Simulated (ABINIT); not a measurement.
# Quasiparticle gap of PbSe (Clausthalite) in ABINIT, part 2 of 3

Aim: the G0W0 gap of PbSe (Clausthalite) on LDA, step by step.

ABINIT 10.8.3; LDA and many-body steps on it, plane waves. Known limits of the many-body steps: not at the basis limit; model gap, bands may invert with spin-orbit coupling; screening runs away on this mesh; no spin-orbit coupling; coarse k mesh.

So far. Step 2 (Ground state): The gap is direct, at (0.500, 0.000, 0.000).

## (3) Bands along the symmetry lines

Level of this step: DFT, LDA, plane waves, norm-conserving pseudopotentials (ABINIT).

The cheap functional maps the bands first; the places of the edges decide which points the dearer methods must see.

The input, run.abi:

```
acell 3*1.0 Angstrom
rprim 
  -0.000000000000 3.060650000000 3.060650000000
  3.060650000000 -0.000000000000 3.060650000000
  3.060650000000 3.060650000000 -0.000000000000
ntypat 2
znucl 82 34
natom 2
typat 1 2
xred 
  0.000000000000 0.000000000000 0.000000000000
  0.500000000000 0.500000000000 0.500000000000
pp_dirpath "pseudos"
pseudos "Pb.upf, Se.upf"
ecut 48
iscf -2
irdden 1
kptopt 0
nkpt 50
kpt 
  0.00000000 0.00000000 0.00000000
  0.06250000 0.00000000 0.06250000
  0.12500000 0.00000000 0.12500000
  0.18750000 0.00000000 0.18750000
  0.25000000 0.00000000 0.25000000
  0.31250000 0.00000000 0.31250000
  0.37500000 0.00000000 0.37500000
  0.43750000 0.00000000 0.43750000
  0.50000000 0.00000000 0.50000000
  0.51562500 0.03125000 0.51562500
  0.53125000 0.06250000 0.53125000
  0.54687500 0.09375000 0.54687500
  0.56250000 0.12500000 0.56250000
  0.57812500 0.15625000 0.57812500
  0.59375000 0.18750000 0.59375000
  0.60937500 0.21875000 0.60937500
  0.62500000 0.25000000 0.62500000
  0.37500000 0.37500000 0.75000000
  0.32812500 0.32812500 0.65625000
  0.28125000 0.28125000 0.56250000
  0.23437500 0.23437500 0.46875000
  0.18750000 0.18750000 0.37500000
  0.14062500 0.14062500 0.28125000
  0.09375000 0.09375000 0.18750000
  0.04687500 0.04687500 0.09375000
  0.00000000 0.00000000 0.00000000
  0.06250000 0.06250000 0.06250000
  0.12500000 0.12500000 0.12500000
  0.18750000 0.18750000 0.18750000
  0.25000000 0.25000000 0.25000000
  0.31250000 0.31250000 0.31250000
  0.37500000 0.37500000 0.37500000
  0.43750000 0.43750000 0.43750000
  0.50000000 0.50000000 0.50000000
  0.50000000 0.46875000 0.53125000
  0.50000000 0.43750000 0.56250000
  0.50000000 0.40625000 0.59375000
  0.50000000 0.37500000 0.62500000
  0.50000000 0.34375000 0.65625000
  0.50000000 0.31250000 0.68750000
  0.50000000 0.28125000 0.71875000
  0.50000000 0.25000000 0.75000000
  0.50000000 0.21875000 0.71875000
  0.50000000 0.18750000 0.68750000
  0.50000000 0.15625000 0.65625000
  0.50000000 0.12500000 0.62500000
  0.50000000 0.09375000 0.59375000
  0.50000000 0.06250000 0.56250000
  0.50000000 0.03125000 0.53125000
  0.50000000 0.00000000 0.50000000
istwfk *1
nband 30
nbdbuf 2
tolwfr 1e-08
nstep 40
prtwf 0
prtvol 0
indata_prefix "in"
outdata_prefix "out"
tmpdata_prefix "tmp"
```

The run is started by

```console
$ OMP_NUM_THREADS=1 mpirun -n 8 abinit run.abi > log
```

Numbers of over 12 decimals in the logs are rounded to 6 here.

Output:

```text
.Version 10.8.3 of ABINIT. v10.8.2 released Aug 2026.

 Symmetries : space group Fm -3 m (#225); Bravais cF (face-center cubic)
[... echo of the input left out ...]
== DATASET  1 ==================================================================
-   mpi_nproc: 8, omp_nthreads: 1 (-1 if OMP is not activated)

--- !DatasetInfo
iteration_state: {dtset: 1, }
dimensions: {natom: 2, nkpt: 50, mband: 30, nsppol: 1, nspinor: 1, nspden: 1, mpw: 6183, }
cutoff_energies: {ecut:  48.0, pawecutdg:  -1.0, }
electrons: {nelect:   4.60000000E+01, charge:   0.00000000E+00, occopt:   1.00000000E+00, tsmear:   1.00000000E-02, }

 Real(R)+Recip(G) space primitive vectors, cartesian coordinates (Bohr,Bohr^-1):
 R(1)=  0.0000000  5.7837903  5.7837903  G(1)= -0.0864485  0.0864485  0.0864485
 R(2)=  5.7837903  0.0000000  5.7837903  G(2)=  0.0864485 -0.0864485  0.0864485
 R(3)=  5.7837903  5.7837903  0.0000000  G(3)=  0.0864485  0.0864485 -0.0864485
 Unit cell volume ucvol=  3.8696136E+02 bohr^3
 Angles (23,13,12)=  6.00000000E+01  6.00000000E+01  6.00000000E+01 degrees

 getcut: wavevector=  0.0000  0.0000  0.0000  ngfft=  54  54  54
         ecut(hartree)=     48.000   => boxcut(ratio)=   2.11753

--- Pseudopotential description ------------------------------------------------
- Pb Generated using ONCVPSP code by D. R. Hamann
- 82.00000  22.00000  180309                  znucl, zion, pspdat
12 -1012 2 -1 1638                            pspcod,pspxc,lmax,lloc,mmax
     nproj     2     2     2
  pspatm : epsatm=   27.30978712
         --- l  ekb(1:nproj) -->
             0   16.851372    2.162897
             1    7.374276    1.238028
             2    3.349308    0.414357
 pspatm: atomic psp has been read  and splines computed

- Se Generated using ONCVPSP code by D. R. Hamann
- 34.00000  24.00000  180309                  znucl, zion, pspdat
12 -1012 2 -1 1198                            pspcod,pspxc,lmax,lloc,mmax
     nproj     2     2     2
  pspatm : epsatm=   25.89836092
         --- l  ekb(1:nproj) -->
[...]
pspatm: atomic psp has been read  and splines computed

--------------------------------------------------------------------------------

================================================================================
 prteigrs : about to open file out_EIG
 Non-SCF case, kpt    1 (  0.00000  0.00000  0.00000), residuals and eigenvalues=
  5.06E-09  2.28E-09  3.44E-09  9.65E-09  3.16E-09  3.05E-09  4.56E-09  7.76E-09
  2.26E-09  3.95E-09  2.75E-09  7.58E-09  7.31E-09  5.67E-09  7.07E-09  1.63E-09
  2.74E-09  5.79E-09  5.18E-09  1.51E-09  3.22E-09  4.17E-09  9.47E-09  2.57E-09
  4.74E-09  1.93E-09  6.07E-09  9.76E-09  8.13E-09  9.53E-05
 -7.3439E+00 -5.1403E+00 -5.1403E+00 -5.1403E+00 -4.8870E+00 -2.7388E+00
 -2.7388E+00 -2.7388E+00 -1.4912E+00 -1.4912E+00 -1.4911E+00 -1.4911E+00
[...]
Non-SCF case, kpt    2 (  0.06250  0.00000  0.06250), residuals and eigenvalues=
[...]
Non-SCF case, kpt    3 (  0.12500  0.00000  0.12500), residuals and eigenvalues=
[...]
Non-SCF case, kpt   49 (  0.50000  0.03125  0.53125), residuals and eigenvalues=
[...]
Non-SCF case, kpt   50 (  0.50000  0.00000  0.50000), residuals and eigenvalues=
[...]
--- !ResultsGS
iteration_state: {dtset: 1, }
comment   : Summary of ground state results
lattice_vectors:
- [ -0.0000000,   5.7837903,   5.7837903, ]
- [  5.7837903,  -0.0000000,   5.7837903, ]
- [  5.7837903,   5.7837903,  -0.0000000, ]
lattice_lengths: [   8.17951,    8.17951,    8.17951, ]
lattice_angles: [ 60.000,  60.000,  60.000, ] # degrees, (23, 13, 12)
lattice_volume:   3.8696136E+02
convergence: {deltae:  0.000E+00, res2:  0.000E+00, residm:  9.967E-09, diffor:  0.000E+00, }
etotal    :  -5.51229886E+02
entropy   :   0.00000000E+00
fermie    :   2.49337712E-01
cartesian_stress_tensor: null
pressure_GPa: null
xred      :
- [  0.0000E+00,   0.0000E+00,   0.0000E+00, Pb]
- [  5.0000E-01,   5.0000E-01,   5.0000E-01, Se]
cartesian_forces: null
force_length_stats: {min: null, max: null, mean: null, }

 Integrated electronic density in atomic spheres:
 ------------------------------------------------
 Atom  Sphere_radius  Integrated_density
[...]
================================================================================

 ----iterations are completed or convergence reached----

 Mean square residual over all n,k,spin=   45.721E-10; max=  99.671E-10
 reduced coordinates (array xred) for    2 atoms
       0.000000000000      0.000000000000      0.000000000000
       0.500000000000      0.500000000000      0.500000000000

 cartesian coordinates (angstrom) at end:
    1      0.000000     0.000000     0.000000
    2      3.060650     3.060650     3.060650
 length scales=  1.889726125908  1.889726125908  1.889726125908 bohr
              =  1.000000000000  1.000000000000  1.000000000000 angstroms
 prteigrs : about to open file out_EIG
 Eigenvalues (hartree) for nkpt=  50  k points:
 kpt#   1, nband= 30, wtk=  1.00000, kpt=  0.0000  0.0000  0.0000 (reduced coord)
[...]
kpt#   2, nband= 30, wtk=  1.00000, kpt=  0.0625  0.0000  0.0625 (reduced coord)
[...]
kpt#   3, nband= 30, wtk=  1.00000, kpt=  0.1250  0.0000  0.1250 (reduced coord)
[...]
kpt#  49, nband= 30, wtk=  1.00000, kpt=  0.5000  0.0313  0.5313 (reduced coord)
[...]
0.44689    0.45361    0.46760    0.67131    0.67906    0.69605
 kpt#  50, nband= 30, wtk=  1.00000, kpt=  0.5000  0.0000  0.5000 (reduced coord)
[...]
-1.49119   -1.49119   -1.49111   -1.49110   -1.49110   -0.36956   -0.36527   -0.36395
  -0.36289   -0.36289   -0.19801   -0.02571    0.06650    0.13148    0.13148    0.38423
   0.45241    0.45241    0.46838    0.66965    0.67451    0.72040

== END DATASET(S) ==============================================================
================================================================================

 -outvars: echo values of variables after computation  --------
            nband          30
             nkpt          50
          spgroup         225
 [... the other variables as echoed above ...]

 Calculation completed.
```

Run time: 69 s. Hardware: 8 MPI ranks of Arm Neoverse N1, shared host; peak memory 0.7 GiB; 9.2 min of CPU time.

This step gave:

```
gap                        : 0.1888 eV
k of the valence top       : 0.5, 0.5, 0.5
k of the conduction bottom : 0.5, 0.5, 0.5
least direct gap           : 0.1888 eV
```

The gap is 0.189 eV, as in the run before at this level.

Electronic bands along the path, in eV, zero at the top of the highest filled band:

```
    point  band 20  band 21  band 22  band 23  band 24  band 25  band 26  band 27
        Γ    -6.43    -1.84    -1.84    -1.84     4.62     4.62     4.62     6.54
  halfway    -7.47    -2.57    -2.57    -1.62     2.34     4.52     4.69     4.69
        X    -7.48    -4.98    -3.21    -3.21     3.67     5.53     5.53     5.96
  halfway    -7.70    -4.87    -3.07    -2.97     3.82     5.03     5.26     5.80
        U    -8.12    -4.57    -2.69    -2.40     3.33     3.96     5.37     5.78
jump to K    -8.12    -4.57    -2.69    -2.40     3.33     3.96     5.37     5.78
  halfway    -7.88    -2.86    -1.32    -0.41     1.16     2.11     4.15     7.09
        Γ    -6.43    -1.84    -1.84    -1.84     4.62     4.62     4.62     6.54
  halfway    -7.66    -1.67    -1.67    -1.05     2.08     2.86     2.86     6.47
        L    -8.87    -1.41    -1.41     0.00     0.19     1.64     1.64     8.46
  halfway    -8.55    -3.23    -2.86    -0.79     1.31     3.38     4.05     7.58
        W    -8.10    -4.21    -4.21    -0.76     1.81     4.90     4.90     7.68
  halfway    -7.82    -4.77    -3.54    -2.22     3.76     4.08     5.64     6.06
        X    -7.48    -4.98    -3.21    -3.21     3.67     5.53     5.53     5.96
```

The electronic bands as a text plot (rows in eV, shown from -8.0 to 6.2 only):

```
    5.9 | +          ++++ +                                  ++++
    5.3 |  ++     +++++++++                                ++   +
    4.7 |++++++++++     +  +++       ++++              ++++++  +
    4.1 | +     +++      ++   ++++++++  +++           ++     ++
    3.5 |       ++ ++++++++        ++    +++         ++      + ++
    2.9 |                  +     ++++      ++       ++
    2.3 |  ++ ++           +++  +           +++     +       +
    1.8 |    +              ++++ ++            +++++   +++++
    1.2 |                     +++            +++     ++
    0.6 |                                       + +++
    0.0 |                                       *+**
   -0.6 |    *                *****          ***    *******
   -1.2 |  **               *********      **   ****       **
   -1.8 |**** **           ***     *************  ***
   -2.4 |    ***         ***     ****               **       **
   -3.0 |       ***********     *                    **        **
   -3.6 |                   ****                       **    ***
   -4.2 |         *        *                            *****
   -4.7 |          ********                                 *****
   -5.3 |
   -5.9 |
   -6.5 |**                          ******
   -7.1 |  ***                     **      *
   -7.7 |     ***********       ***         *                ****
         Γ           X  U|K            Γ         L        W     X
```

## (4) Empty states on the mesh, 4×4×4 mesh, 50 bands

The sums over transitions need many empty states on a uniform mesh; this step solves for them.

The input, run.abi:

```
acell 3*1.0 Angstrom
rprim 
  -0.000000000000 3.060650000000 3.060650000000
  3.060650000000 -0.000000000000 3.060650000000
  3.060650000000 3.060650000000 -0.000000000000
ntypat 2
znucl 82 34
natom 2
typat 1 2
xred 
  0.000000000000 0.000000000000 0.000000000000
  0.500000000000 0.500000000000 0.500000000000
pp_dirpath "pseudos"
pseudos "Pb.upf, Se.upf"
ecut 48
ngkpt 4 4 4
nshiftk 1
shiftk 0 0 0
kptopt 1
chksymbreak 0
iscf -2
irdden 1
istwfk *1
nband 50
nbdbuf 4
tolwfr 1e-09
nstep 60
prtvol 0
indata_prefix "in"
outdata_prefix "out"
tmpdata_prefix "tmp"
```

Output:

```text
.Version 10.8.3 of ABINIT. v10.8.2 released Aug 2026.

 Symmetries : space group Fm -3 m (#225); Bravais cF (face-center cubic)
[... echo of the input left out ...]
== DATASET  1 ==================================================================
-   mpi_nproc: 8, omp_nthreads: 1 (-1 if OMP is not activated)

--- !DatasetInfo
iteration_state: {dtset: 1, }
dimensions: {natom: 2, nkpt: 8, mband: 50, nsppol: 1, nspinor: 1, nspden: 1, mpw: 6183, }
cutoff_energies: {ecut:  48.0, pawecutdg:  -1.0, }
electrons: {nelect:   4.60000000E+01, charge:   0.00000000E+00, occopt:   1.00000000E+00, tsmear:   1.00000000E-02, }

 Real(R)+Recip(G) space primitive vectors, cartesian coordinates (Bohr,Bohr^-1):
 R(1)=  0.0000000  5.7837903  5.7837903  G(1)= -0.0864485  0.0864485  0.0864485
 R(2)=  5.7837903  0.0000000  5.7837903  G(2)=  0.0864485 -0.0864485  0.0864485
 R(3)=  5.7837903  5.7837903  0.0000000  G(3)=  0.0864485  0.0864485 -0.0864485
 Unit cell volume ucvol=  3.8696136E+02 bohr^3
 Angles (23,13,12)=  6.00000000E+01  6.00000000E+01  6.00000000E+01 degrees

 getcut: wavevector=  0.0000  0.0000  0.0000  ngfft=  54  54  54
         ecut(hartree)=     48.000   => boxcut(ratio)=   2.11753

--- Pseudopotential description ------------------------------------------------
- Pb Generated using ONCVPSP code by D. R. Hamann
- 82.00000  22.00000  180309                  znucl, zion, pspdat
12 -1012 2 -1 1638                            pspcod,pspxc,lmax,lloc,mmax
     nproj     2     2     2
  pspatm : epsatm=   27.30978712
         --- l  ekb(1:nproj) -->
             0   16.851372    2.162897
             1    7.374276    1.238028
             2    3.349308    0.414357
 pspatm: atomic psp has been read  and splines computed

- Se Generated using ONCVPSP code by D. R. Hamann
- 34.00000  24.00000  180309                  znucl, zion, pspdat
12 -1012 2 -1 1198                            pspcod,pspxc,lmax,lloc,mmax
     nproj     2     2     2
  pspatm : epsatm=   25.89836092
         --- l  ekb(1:nproj) -->
[...]
pspatm: atomic psp has been read  and splines computed

--------------------------------------------------------------------------------

================================================================================
 prteigrs : about to open file out_EIG
 Non-SCF case, kpt    1 (  0.00000  0.00000  0.00000), residuals and eigenvalues=
  5.41E-10  5.57E-10  7.07E-10  6.33E-10  8.18E-10  2.02E-10  4.13E-10  6.84E-10
  5.61E-10  6.31E-10  4.44E-10  4.72E-10  4.24E-10  2.31E-10  9.95E-10  5.18E-10
  7.79E-10  8.15E-10  2.29E-10  8.96E-10  2.11E-10  3.59E-10  5.80E-10  1.34E-10
[...]
5.43E-07  1.80E-07
 -7.3439E+00 -5.1403E+00 -5.1403E+00 -5.1403E+00 -4.8870E+00 -2.7388E+00
 -2.7388E+00 -2.7388E+00 -1.4912E+00 -1.4912E+00 -1.4911E+00 -1.4911E+00
 -1.4911E+00 -3.6467E-01 -3.6467E-01 -3.6458E-01 -3.6458E-01 -3.6458E-01
[...]
1.0105E+00  1.0105E+00  1.0105E+00  1.0936E+00  1.0936E+00  1.0936E+00
  1.1352E+00  1.1352E+00  1.2478E+00  1.2874E+00  1.2874E+00  1.2874E+00
  1.2991E+00  1.3957E+00
 prteigrs : prtvol=0 or 1, do not print more k-points.

--- !ResultsGS
iteration_state: {dtset: 1, }
comment   : Summary of ground state results
lattice_vectors:
- [ -0.0000000,   5.7837903,   5.7837903, ]
- [  5.7837903,  -0.0000000,   5.7837903, ]
- [  5.7837903,   5.7837903,  -0.0000000, ]
lattice_lengths: [   8.17951,    8.17951,    8.17951, ]
lattice_angles: [ 60.000,  60.000,  60.000, ] # degrees, (23, 13, 12)
lattice_volume:   3.8696136E+02
convergence: {deltae:  0.000E+00, res2:  0.000E+00, residm:  9.951E-10, diffor:  0.000E+00, }
etotal    :  -5.51229886E+02
entropy   :   0.00000000E+00
fermie    :   2.49337712E-01
cartesian_stress_tensor: null
pressure_GPa: null
xred      :
- [  0.0000E+00,   0.0000E+00,   0.0000E+00, Pb]
- [  5.0000E-01,   5.0000E-01,   5.0000E-01, Se]
cartesian_forces: null
force_length_stats: {min: null, max: null, mean: null, }

 Integrated electronic density in atomic spheres:
 ------------------------------------------------
 Atom  Sphere_radius  Integrated_density
[...]
================================================================================

 ----iterations are completed or convergence reached----

 Mean square residual over all n,k,spin=   50.451E-11; max=  99.508E-11
 reduced coordinates (array xred) for    2 atoms
       0.000000000000      0.000000000000      0.000000000000
       0.500000000000      0.500000000000      0.500000000000

 cartesian coordinates (angstrom) at end:
    1      0.000000     0.000000     0.000000
    2      3.060650     3.060650     3.060650
 length scales=  1.889726125908  1.889726125908  1.889726125908 bohr
              =  1.000000000000  1.000000000000  1.000000000000 angstroms
 prteigrs : about to open file out_EIG
 Eigenvalues (hartree) for nkpt=   8  k points:
 kpt#   1, nband= 50, wtk=  0.01563, kpt=  0.0000  0.0000  0.0000 (reduced coord)
[...]
0.58291    0.97404    0.97404    0.97404    1.01048    1.01048    1.01048    1.09364
   1.09364    1.09364    1.13518    1.13518    1.24779    1.28735    1.28735    1.28735
   1.29911    1.39567
 prteigrs : prtvol=0 or 1, do not print more k-points.

== END DATASET(S) ==============================================================
================================================================================

 -outvars: echo values of variables after computation  --------
            nband          50
             nkpt           8
          spgroup         225
 [... the other variables as echoed above ...]

 Calculation completed.
```

Wall time 23 s (8 MPI ranks); peak memory 0.61 GiB.

Numbers from this step:

* gap: 0.1888 eV
* k of the valence top: 0.5, 0, 0
* k of the conduction bottom: 0.5, 0, 0
* least direct gap: 0.1888 eV
* k points computed: 8
* lowest point of the top converged band, above the valence top: 23.34 eV

On this mesh the gap is 0.189 eV.

[end of part 2 of 3]

[Paths, hosts, dates, memory and timing lines, banners, echoed tables and standing remarks are left out of the program output.]

[Logs are printed without paths, hosts, clocks, repeated set-up lines and the standing remarks that a program may print on its own settings, such as how far it seeks lower states.]

[Runs of the session that timed out or met a known fault of the program may be left out.]

[Hosts, paths, dates, database ids (printed as entryN), source tags and the programs' standing remarks are cut or masked in the printed files.]

[G0W0 gaps are taken among the corrected bands and points alone; a level outside them can change the order at an edge.]

[Where the unnamed code stands beside ABINIT at settings called matched, ABINIT's density can come from a denser mesh and the files from another edition; pairs whose starting gaps differed by over 0.03 eV were left out, so agreement reads better than it is.]
